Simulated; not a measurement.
# V_Si (−1) in a 432-atom cell of SiC (F-43m)

How does the lattice of SiC (F-43m) respond to V_Si at charge −1, and which states lie at the filling edge? The model is a cell of 432 host atoms with 1 Si taken out.

Method: plane-wave PAW DFT, PBEsol; relaxation and single points of a defect supercell at fixed charge in a uniform background.

This is a report of a sequence of runs, with most program output left out.

### 1. The starting structure

The cell holds 431 atoms: 215 Si and 216 C. Cell: a = 18.485 Å, b = 18.485 Å, c = 18.485 Å, α = 60.0°, β = 60.0°, γ = 60.0°. It derives from SiC (space group F-43m). Nearest the centre at fractional (0.500, 0.500, 0.500): C188 at 1.89 Å, C248 at 1.89 Å, C258 at 1.89 Å, C259 at 1.89 Å, Si187 at 3.08 Å, Si199 at 3.08 Å, Si330 at 3.08 Å, Si318 at 3.08 Å. The cell carries charge −1.

Screening for the image-charge correction: ε∞ = 7.06, ε0 = 10.44, computed on the host (DFPT, PBEsol).

The cell's shortest repeat is 18.5 Å.

Spin is on, and the cell's moment is fixed at 3 μB.

### 2. Geometry, PBEsol

Random displacements of about 0.04 Å break the site symmetry at the start, so that the relaxation can reach a distorted minimum if there is one. Forces are taken at the zone centre alone. The cell holds 1 electron more than the neutral one, with a uniform background that keeps it neutral on the whole. The moment is locked at 3 μB to get this spin state; other moments, where tried, are runs of their own.

Contents of qm1_M3.relax/input.yaml:

```yaml
crystal:
  lattice:
    - [0.0, 2.1784555, 2.1784555]
    - [2.1784555, 0.0, 2.1784555]
    - [2.1784555, 2.1784555, 0.0]
  atoms:
    - { symbol: Si, position: [0.0, 0.0, 0.0] }
    - { symbol: C, position: [0.25, 0.25, 0.25] }
  supercell: [6, 6, 6]
  defects: [{ vacancy: 258 }]
total_charge: -1
basis:
  ecutwfc: 420
  xc_grid: 2
hamiltonian:
  xc: pbesol
  pseudopotentials: { kind: paw, paw: { folder: soft_1 }, xc_functional: pbe }
kpoints:
  mp_grid: { grid: [1, 1, 1] }
magnetization:
  spin_polarized: true
  initial_magnetization: 3
  spin_locking: { lock_magnetization: hard }
scf:
  occupations: { method: fixed }
  max_iter: 100
output:
  forces: true
  charged_corrections:
    epsilon: 7.06
    static_epsilon: 10.44
    defect_position: [0.5, 0.5, 0.5]
relax:
  f_tol: 0.02
  max_steps: 60
  random_displacement: { amplitude: 0.04, seed: 8700 }
checkpoint:
  write: "../qm1_M3.relax.run"
  compress: false
  write_wavefunctions: true
  write_every: 100000
```

Run with:

```sh
$ dft run input.yaml --threads 32 --pin off --max-ram 84787MiB --backend cuda --events-out ev --progress --plain --runs-dir out --max-vram 78GiB
```

The job ended after 20 s (1 × NVIDIA GB200 with 32 threads of Arm Neoverse V2, shared host; peak memory 6.7 GiB).

Step by step:

| step | energy less that of the first step (eV) | largest force component (eV/Å) |
| --- | --- | --- |
| 1 | 0.0000 | 2.1679 |
| 2 | -6.8661 | 1.0822 |
| 3 | -9.2547 | 0.0873 |
| 4 | -9.2574 | 0.0079 |
| 5 | -9.2574 | 0.0079 |

The atoms that moved most (Å, from the sites as typed, ahead of the random displacement):

| atom | dx | dy | dz | length |
| --- | --- | --- | --- | --- |
| C188 | 0.092 | -0.092 | -0.092 | 0.159 |
| C248 | -0.092 | 0.091 | -0.091 | 0.158 |
| C259 | 0.091 | 0.091 | 0.091 | 0.158 |
| C258 | -0.091 | -0.091 | 0.091 | 0.158 |
| Si189 | -0.011 | 0.005 | 0.011 | 0.016 |
| Si257 | 0.011 | 0.011 | -0.005 | 0.016 |
| Si330 | -0.005 | -0.011 | -0.011 | 0.016 |
| Si270 | -0.011 | -0.005 | -0.011 | 0.016 |

The largest force component ends at 0.0079 eV/Å, within the tolerance of 0.02 eV/Å. The energy fell by 9.26 eV, counted from the randomly displaced start.

Neighbours of the ideal centre at the end:

| atom | distance (Å) |
| --- | --- |
| C258 | 2.043 |
| C188 | 2.045 |
| C259 | 2.046 |
| C248 | 2.046 |
| Si268 | 3.065 |
| Si257 | 3.065 |
| Si199 | 3.065 |
| Si187 | 3.065 |
| Si328 | 3.066 |
| Si270 | 3.066 |
| Si189 | 3.066 |
| Si247 | 3.066 |
| Si330 | 3.067 |
| Si318 | 3.067 |
| Si260 | 3.067 |
| Si249 | 3.067 |

### 3. Single point

Contents of qm1_M3.gamma/input.yaml:

```yaml
crystal:
  checkpoint: "../qm1_M3.relax.run"
  host: checkpoint
total_charge: -1
basis:
  ecutwfc: 420
  xc_grid: 2
hamiltonian:
  xc: pbesol
  pseudopotentials: { kind: paw, paw: { folder: soft_1 }, xc_functional: pbe }
kpoints:
  mp_grid: { grid: [1, 1, 1] }
magnetization:
  spin_polarized: true
  initial_magnetization: 3
  spin_locking: { lock_magnetization: hard }
scf:
  occupations: { method: fixed }
  max_iter: 100
output:
  forces: true
  charged_corrections:
    epsilon: 7.06
    static_epsilon: 10.44
    defect_position: [0.5, 0.5, 0.5]
  eigenvalues: true
checkpoint:
  read: "../qm1_M3.relax.run"
  write: "../qm1_M3.gamma.run"
  compress: false
  write_wavefunctions: false
  write_every: 100000
```

Run time: 5 s. Hardware: 1 × NVIDIA GB200 with 32 threads; peak memory 3.8 GiB.

The largest moments in the atoms' spheres: C188 0.32, C248 0.32, C259 0.32, C258 0.32, C128 0.03, C118 0.03 μB.

### 4. Single point on the relaxed structure

The energy is taken again at one point at (¼, ¼, ¼), on the same structure. This run also reports how far each state near the gap is spread, and the spin density at the nuclei.

The sampling is now one point at (¼, ¼, ¼).

qm1_M3.quarter/input.yaml, as its differences from qm1_M3.gamma/input.yaml of step 3:

```diff
@@ -11,3 +11,3 @@
 kpoints:
-  mp_grid: { grid: [1, 1, 1] }
+  mp_grid: { grid: [1, 1, 1], shift: [0.25, 0.25, 0.25] }
 magnetization:
@@ -26,5 +26,7 @@
   eigenvalues: true
+  eigenstates: { localisation: true }
+  efg: {}
 checkpoint:
   read: "../qm1_M3.relax.run"
-  write: "../qm1_M3.gamma.run"
+  write: "../qm1_M3.quarter.run"
   compress: false
```

Run time: 29 s. Hardware: 1 × NVIDIA GB200 with 32 threads; peak memory 6 GiB.

Under PBEsol at one point at (¼, ¼, ¼) the largest force component on this structure is 0.02 eV/Å.

States next to the filling edge at the first k-point, on the run's own zero (eigenstates.tsv). The participation number counts the atoms that a state is spread over, of 431; bands count from 0.

| spin | band | energy (eV) | occupation | participation | largest share on | share |
| --- | --- | --- | --- | --- | --- | --- |
| down | 855 | 9.169 | 1.00 | 298.0 | C198 | 0.01 |
| down | 856 | 9.174 | 1.00 | 258.7 | C271 | 0.01 |
| down | 857 | 9.174 | 1.00 | 258.3 | C331 | 0.01 |
| down | 858 | 9.331 | 1.00 | 14.9 | C258 | 0.13 |
| down | 859 | 9.339 | 1.00 | 313.7 | C246 | 0.01 |
| down | 860 | 9.339 | 1.00 | 313.7 | C176 | 0.01 |
| down | 861 | 10.749 | 0.00 | 48.6 | C259 | 0.13 |
| down | 862 | 10.770 | 0.00 | 325.2 | C248 | 0.02 |
| down | 863 | 10.770 | 0.00 | 329.4 | C188 | 0.02 |
| down | 864 | 10.836 | 0.00 | 10.5 | C259 | 0.29 |
| down | 865 | 10.856 | 0.00 | 6.7 | C258 | 0.31 |
| up | 858 | 9.164 | 1.00 | 268.4 | C261 | 0.01 |
| up | 859 | 9.325 | 1.00 | 305.7 | C188 | 0.01 |
| up | 860 | 9.325 | 1.00 | 305.7 | C248 | 0.01 |
| up | 861 | 9.884 | 1.00 | 5.6 | C259 | 0.40 |
| up | 862 | 9.940 | 1.00 | 6.9 | C258 | 0.27 |
| up | 863 | 9.940 | 1.00 | 6.8 | C188 | 0.35 |
| up | 864 | 10.773 | 0.00 | 398.3 | Si1 | 0.00 |
| up | 865 | 10.773 | 0.00 | 398.3 | Si1 | 0.00 |
| up | 866 | 10.774 | 0.00 | 398.4 | Si1 | 0.00 |
| up | 867 | 11.543 | 0.00 | 392.7 | Si17 | 0.00 |
| up | 868 | 11.543 | 0.00 | 392.7 | Si37 | 0.00 |

Under PBEsol at one point at (¼, ¼, ¼), the highest filled state is spin up, spread over 7 of 431 atoms, and the lowest empty one, 0.81 eV above it, is spin down, spread over 49 of 431 atoms.

The largest moments in the atoms' spheres: C259 0.32, C188 0.32, C248 0.32, C258 0.32, C128 0.03, C118 0.03 μB.

Contact couplings A = (2/3) μ0 ge μB gN μN ρs / (2S h), for each element's most abundant magnetic isotope:

| atom | isotope | distance from the centre (Å) | contact spin density (e/Å³) | A (MHz) |
| --- | --- | --- | --- | --- |
| C259 | 13C | 2.05 | 0.652 | 36.2 |
| C258 | 13C | 2.04 | 0.645 | 35.8 |
| C248 | 13C | 2.05 | 0.644 | 35.7 |
| C188 | 13C | 2.04 | 0.643 | 35.7 |
| Si199 | 29Si | 3.07 | -0.152 | 6.7 |
| Si189 | 29Si | 3.07 | -0.152 | 6.7 |
| Si318 | 29Si | 3.07 | -0.152 | 6.7 |
| Si249 | 29Si | 3.07 | -0.152 | 6.7 |
| Si268 | 29Si | 3.06 | -0.151 | 6.6 |
| Si328 | 29Si | 3.07 | -0.151 | 6.6 |

From the caveats of place-levels on the PBEsol run of this state at one point at (¼, ¼, ¼), each cut to its opening words:

- charge −1 (3 μB): how wide its charge is, is not read beside other atoms or cores, and a band state would take no correction

### 5. Results

```yaml
charge: −1
total_moment: 3.00 μB, locked in the input
energy_gained_in_the_first_finished_relaxation_of_this_state_as_set_up: 9.26 eV, from the randomly displaced start
largest_displacement_from_the_ideal_sites: 0.16 Å
atoms_nearest_to_the_centre: C 2.04, C 2.04, C 2.05, C 2.05, Si 3.06, Si 3.06, Si 3.07, Si 3.07, Si 3.07, Si 3.07, Si 3.07, Si 3.07, Si 3.07, Si 3.07 Å
correction_by_place_levels_image_charge_and_alignment_pbesol: 0.17 eV
largest_moment_in_an_atom_s_sphere: 0.32 μB on C188, 2.0 Å from the centre; 3 others come within a tenth of that
highest_filled_state_at_the_first_k_point: spin up, spread over 7 of 431 atoms
lowest_empty_state_at_the_first_k_point: 0.81 eV above it, spin down, spread over 49 of 431 atoms
largest_moment_in_an_atom_s_sphere: 0.32 μB on C259, 2.0 Å from the centre; 3 others come within a tenth of that
largest_contact_hyperfine_coupling: 36 MHz (13C, C259)
```

**Reading.** At charge −1 the cell relaxes by 9.26 eV from its start (a figure that depends in part on that start) in its first finished relaxation; after the last one (PBEsol) atoms stand up to 0.16 Å from the ideal sites; at the first k-point the highest filled state is spread over 7 of 431 atoms and the lowest empty one lies 0.81 eV above it. place-levels (PBEsol) holds charge −1 at 3 μB, and puts (0/−1) at 0.64 eV above the valence top, with a gap of 1.24 eV. The energy fell by 9.257 eV from the randomly displaced start; against the sites as typed, C188 ends farthest off, by 0.16 Å. Limits: one k-point off the zone centre stands for the whole zone; PBEsol makes the gap too small and tends to spread out bound carriers.

[Logs are printed without paths, hosts, clocks, repeated set-up lines and the standing remarks that a program may print on its own settings, such as how far it seeks lower states.]

[Hosts, paths, dates, database ids (printed as entryN), source tags and the programs' standing remarks are cut or masked in the printed files.]

[A defect's name tells the site on which it was built; relaxed atoms can leave that site.]

[For some hosts the program warned that the k-mesh of the response run may be too coarse for force constants and the static dielectric constant; such warnings are not shown here.]
